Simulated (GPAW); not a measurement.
# Dielectric function and optical constants of SnS2 (Berndtite-2T), part 2 of 2

Wanted: where SnS2 (Berndtite-2T) starts to absorb, how strongly, and its refractive index. The cell comes from an older database entry, whose edges can differ from later determinations, mostly by under a per cent.

GPAW 26.7.0; DFT, PBE, plane-wave PAW (GPAW data sets), scalar-relativistic, RPA, optical limit.

So far. Step 2 (Ground state): There is a gap, 1.45 eV on this mesh (points off the mesh can give less), so no carriers' term is needed.

The database entry behind the starting cell differs from later determinations by our own check (c about 0.5 % short), so it need not match the best structure at ambient conditions.

## (4) Dielectric function, RPA

Local fields let the induced charge screen the field inside the cell, which as a rule lowers ε, most along directions where the density is uneven.

This step: DFT, PBE, plane-wave PAW (GPAW data sets), scalar-relativistic, RPA, optical limit (GPAW 26.7.0).

Input file df.py:

```python
from gpaw.response.df import DielectricFunction

df = DielectricFunction('full.gpw', frequencies={'type': 'nonlinear', 'domega0': 0.03, 'omega2': 8},
                        ecut=50,
                        eta=0.15,
                        nbands=45,
                        txt='df.txt')
for direction in ['x', 'z']:
    df.get_dielectric_function(xc='RPA', direction=direction, filename=f'df_{direction}.csv')
```

Command:

```bash
$ OMP_NUM_THREADS=1 python df.py
```

The program printed:

```text
Using integrator: PointIntegrator
NonLinearFrequencyDescriptor(from 0.000 to 52.232 eV, 471 points)
Nonperiodic BCs:  [False False False]
Using integrator: PointIntegrator
NonLinearFrequencyDescriptor(from 0.000 to 52.232 eV, 471 points)
Nonperiodic BCs:  [False False False]

Calculating chi0 body with:
    Ground state adapter containing:
    Number of spins: 1
    Number of kpoints: 720
    Number of irreducible kpoints: 81
    Number of completely occupied states: 13
    Number of partially occupied states: 13

    Linear response parametrization:
    q_c: [0.0, 0.0, 0.0]
    Number of frequency points: 471
    Planewave cutoff: 50.0
    Number of bands: 45
    Number of planewaves: 55
    Broadening (eta): 0.15

Integrating chi0 body.

Symmetries of q_c:
    Direct symmetries (Uq -> q): 12
    Indirect symmetries (TUq -> q): 0
In total 12 allowed symmetries.

81 groups of equivalent kpoints. 88.75% reduction.

Integral kind: spectral function

Calculating chi0 optical extensions with:
    Ground state adapter containing:
    Number of spins: 1
    Number of kpoints: 720
    Number of irreducible kpoints: 81
    Number of completely occupied states: 13
    Number of partially occupied states: 13

    Linear response parametrization:
    Number of frequency points: 471
    Planewave cutoff: 50.0
    Number of bands: 45
    Number of planewaves: 55
    Broadening (eta): 0.15
Integrating chi0 head and wings.

Symmetries of q_c:
    Direct symmetries (Uq -> q): 12
    Indirect symmetries (TUq -> q): 0
In total 12 allowed symmetries.

81 groups of equivalent kpoints. 88.75% reduction.

Integral kind: spectral function wings
```

The job ended after 21 s (1 thread of Arm Neoverse V1, shared host; peak memory 0.3 GiB).

This step gave:

```
electronic dielectric constant ε∞, mean over x, y and z (by symmetry where fewer were run) : 7.211
main peak of Im epsilon, first axis                                                        : 5.510 eV
```

Some rows of df_x.csv (energy; Re and Im without local fields; Re and Im with them):

```text
0.000000, 8.935930, 0.000000, 7.921876, 0.000000
0.429336, 9.009852, 0.052871, 7.985847, 0.045791
0.878195, 9.261443, 0.120384, 8.204084, 0.104691
1.347938, 9.789311, 0.235179, 8.665160, 0.206964
1.840057, 10.896725, 0.660483, 9.647381, 0.610323
2.356191, 11.942033, 2.105252, 10.438238, 1.945559
2.898142, 12.325036, 4.091103, 10.546780, 3.537437
3.467895, 12.953174, 5.830987, 10.987893, 4.828067
4.067647, 10.828572, 12.977592, 9.880971, 10.451254
4.699832, 7.019204, 14.042129, 7.221439, 11.842957
5.367152, 4.833657, 14.769802, 4.513644, 12.105874
6.072622, -2.255459, 9.818932, -1.505354, 8.170907
6.819608, -3.301500, 7.094834, -1.950263, 7.253560
7.611886, -2.671729, 4.820399, -2.397376, 4.850839
8.453705, -0.562831, 4.143892, -0.932620, 3.060843
9.349861, -2.434042, 4.049303, -1.405429, 3.396731
10.305790, -2.179509, 2.570169, -1.441781, 2.391100
11.327680, -1.606513, 1.796997, -1.062195, 1.679377
12.422601, -1.171032, 1.197532, -0.805065, 1.137256
13.598673, -0.947957, 1.068161, -0.440902, 0.988715
```

The Im ε has structure finer than the step of the table below, so its rows give means over 0.5 eV, whole bins alone (the curve runs from 0 to 14.0 eV). Peaks (eV: height): E ∥ x 4.89: 12.5, 5.51: 13.6; E ∥ z 2.43: 5.48, 5.66: 5.32, 9.75: 6.03.

Values under the direct gap are tails of Lorentzian lines. Table of Im ε by photon energy; means over each step:

```
photon energy (eV)   E ∥ x   E ∥ z
               0.5  0.0546  0.0505
               1.0   0.128   0.129
               1.5   0.282   0.349
               2.0    1.02    1.97
               2.5    2.56    5.03
               3.0    3.82    3.72
               3.5    5.05    1.96
               4.0    9.36    1.22
               4.5    10.7    1.14
               5.0    11.6    2.21
               5.5    12.4    4.24
               6.0    8.97    4.87
               6.5    7.67    4.66
               7.0    6.59    4.74
               7.5    5.19    3.86
               8.0    3.57    3.88
               8.5    3.20    3.37
               9.0    3.70    3.92
               9.5    3.24    5.63
              10.0    2.62    5.91
              10.5    2.21    5.15
              11.0    1.84    4.10
              11.5    1.65    3.80
              12.0    1.42    3.36
              12.5    1.16    2.85
              13.0    1.07    2.10
              13.5   0.997    1.60
```

Re ε against photon energy:

```
photon energy (eV)   E ∥ x   E ∥ z
               0.0    7.92    5.79
               0.5    8.01    5.87
               1.0    8.30    6.14
               1.5    8.90    6.79
               2.0    9.97    8.38
               2.5    10.8    5.41
               3.0    10.5    2.91
               3.5    11.1    3.16
               4.0    10.9    3.77
               4.5    7.86    5.10
               5.0    3.65    5.99
               5.5    2.22    6.50
               6.0   -1.72    4.36
               6.5   -1.14    3.35
               7.0   -2.14    2.51
               7.5   -2.46    2.37
               8.0   -2.25    2.11
               8.5  -0.822    2.17
               9.0   -1.29    3.61
               9.5   -1.45    2.61
              10.0   -1.52   0.947
              10.5   -1.44  -0.384
              11.0   -1.26   -1.03
              11.5   -1.04  -0.837
              12.0   -1.04   -1.45
              12.5  -0.749   -1.36
              13.0  -0.628   -1.61
              13.5  -0.471   -1.22
```

The reflectivity at normal incidence by photon energy; read off at these points:

```
photon energy (eV)  E ∥ x (%)  E ∥ z (%)
              0.00       22.6       17.0
              0.50       22.8       17.3
              1.00       23.5       18.1
              1.50       24.8       19.9
              2.00       27.1       24.2
              2.28       28.1       27.5
              2.50       29.2       25.4
              3.00       29.9       19.1
              3.50       31.6       11.8
              4.00       37.6       11.5
              4.50       36.8       15.6
              4.93       41.1       19.4
              5.00       40.9       19.7
              5.50       44.6       24.5
              5.66       47.0       25.4
              6.00       44.6       23.6
              6.50       41.1       22.3
              7.00       43.7       24.0
              7.50       45.0       19.2
              7.85       46.4       20.2
              8.00       45.1       20.5
              8.50       31.7       17.8
              9.00       36.5       19.7
              9.50       37.9       26.5
              9.82       40.7       29.6
             10.00       39.8       30.4
             10.50       40.4       33.1
             11.00       39.9       34.5
             11.50       37.0       33.0
             12.00       39.3       37.9
             12.18       40.1       37.6
             12.50       36.2       37.2
             13.00       34.1       43.4
             13.25       32.2       44.8
             13.50       30.5       41.2
```

The Im ε, E ∥ x has structure finer than the step of the table below, so its rows give means over 0.5 eV, whole bins alone (the curve runs from 0 to 14.0 eV). Peaks (eV: height): without local fields 4.89: 14.2, 5.47: 16.2; with local fields 4.89: 12.5, 5.51: 13.6.

Values under the direct gap are tails of Lorentzian lines. Table of Im ε, E ∥ x by photon energy; means over each step:

```
photon energy (eV)  without local fields  with local fields
               0.5                0.0630             0.0546
               1.0                 0.146              0.128
               1.5                 0.316              0.282
               2.0                  1.09               1.02
               2.5                  2.81               2.56
               3.0                  4.44               3.82
               3.5                  6.17               5.05
               4.0                  11.7               9.36
               4.5                  13.1               10.7
               5.0                  13.2               11.6
               5.5                  14.8               12.4
               6.0                  10.6               8.97
               6.5                  8.70               7.67
               7.0                  6.54               6.59
               7.5                  5.10               5.19
               8.0                  3.77               3.57
               8.5                  4.37               3.20
               9.0                  4.82               3.70
               9.5                  3.75               3.24
              10.0                  2.86               2.62
              10.5                  2.35               2.21
              11.0                  1.93               1.84
              11.5                  1.73               1.65
              12.0                  1.38               1.42
              12.5                  1.21               1.16
              13.0                  1.13               1.07
              13.5                  1.07              0.997
```

Table of refractive index n and extinction k by photon energy:

```
photon energy (eV)  n, E ∥ x  k, E ∥ x  n, E ∥ z  k, E ∥ z
               0.0      2.81         0      2.41         0
               0.5      2.83   0.00953      2.42    0.0102
               1.0      2.88    0.0217      2.48    0.0253
               1.5      2.98    0.0445      2.61    0.0613
               2.0      3.16     0.157      2.91     0.286
               2.5      3.30     0.389      2.55      1.04
               3.0      3.30     0.581      1.96     0.965
               3.5      3.40     0.719      1.85     0.517
               4.0      3.59      1.40      1.97     0.303
               4.5      3.23      1.60      2.27     0.251
               5.0      2.85      2.11      2.49     0.465
               5.5      2.83      2.40      2.68     0.817
               6.0      1.90      2.30      2.34      1.05
               6.5      1.80      2.10      2.13      1.09
               7.0      1.52      2.11      2.01      1.23
               7.5      1.26      2.01      1.85      1.02
               8.0     0.969      1.79      1.82      1.10
               8.5      1.09      1.42      1.76     0.971
               9.0      1.17      1.63      2.11     0.914
               9.5      1.02      1.58      2.10      1.35
              10.0     0.865      1.50      1.86      1.58
              10.5     0.770      1.43      1.54      1.66
              11.0     0.690      1.32      1.23      1.60
              11.5     0.687      1.23      1.25      1.55
              12.0     0.603      1.19      1.06      1.60
              12.5     0.554      1.03     0.974      1.52
              13.0     0.548     0.964     0.719      1.46
              13.5     0.557     0.884     0.624      1.27
```

Optical constants at common wavelengths, from n + ik = √ε:

```
wavelength (nm)   n x    k x  R (%) x   1/α x   n z    k z  R (%) z   1/α z
           1550  2.86  0.016     23.2  7.6 µm  2.45  0.018     17.7  6.8 µm
           1064  2.91  0.027     23.8  3.1 µm  2.51  0.033     18.5  2.6 µm
            633  3.15  0.142     26.9  354 nm  2.88  0.247     23.8  203 nm
            405  3.31  0.604     30.1   53 nm  1.90  0.880     17.2   37 nm
            365  3.36  0.681     31.0   43 nm  1.84  0.587     12.5   49 nm
            308  3.56  1.445     37.7   17 nm  1.98  0.290     11.6   84 nm
            248  2.85  2.112     40.9  9.3 nm  2.49  0.465     19.7   42 nm
```

Below the direct gap, k and the depth come from the tails of the Lorentzian lines, not from transitions.

Rows near the edge hang on the gap, which this functional as a rule makes too small, and phonon-assisted absorption is left out.

At 1064 nm the birefringence n(z) − n(x) is -0.398: the crystal is uniaxial negative at this level.

## (5) What came out

* electronic dielectric constant ε∞, mean over x, y and z (by symmetry where fewer were run) (RPA): 7.21
* main peak of Im epsilon, first axis: 5.51 eV

**Reading.** At this level (PBE, RPA) SnS2 has a mean ε∞ = 7.21 and n = 2.86 at 1550 nm (E ∥ x), and Im ε peaks at 5.5 eV (E ∥ x). On the mesh the gap is 1.47 eV and the least direct gap 1.96 eV, so on this mesh the band edges lie at different points. Local fields change the static value along x from 8.94 to 7.92 (-11 %). Distinct maxima of Im ε, read by a parabola through the highest points, lie at 4.90 eV (13), 5.51 eV (14) and 8.92 eV (4.0) for E ∥ x. The static values by axis are 7.92 (x), 5.79 (z). At 1064 nm the birefringence n(z) − n(x) is -0.398: the crystal is uniaxial negative at this level. Excitons and phonon-assisted transitions are missing; PBE gaps are as a rule too small, which pulls the onset down and ε∞ up. Spin-orbit coupling is left out although heavy atoms are present. The sum runs over mesh points, so small or evenly spaced maxima can still be ripples of the mesh.

[Machine, clock and banner lines and Python warnings are left out of the logs.]

[Logs are printed without paths, hosts, clocks, repeated set-up lines and the standing remarks that a program may print on its own settings, such as how far it seeks lower states.]

[Hosts, paths, dates, database ids (printed as entryN), source tags and the programs' standing remarks are cut or masked in the printed files.]
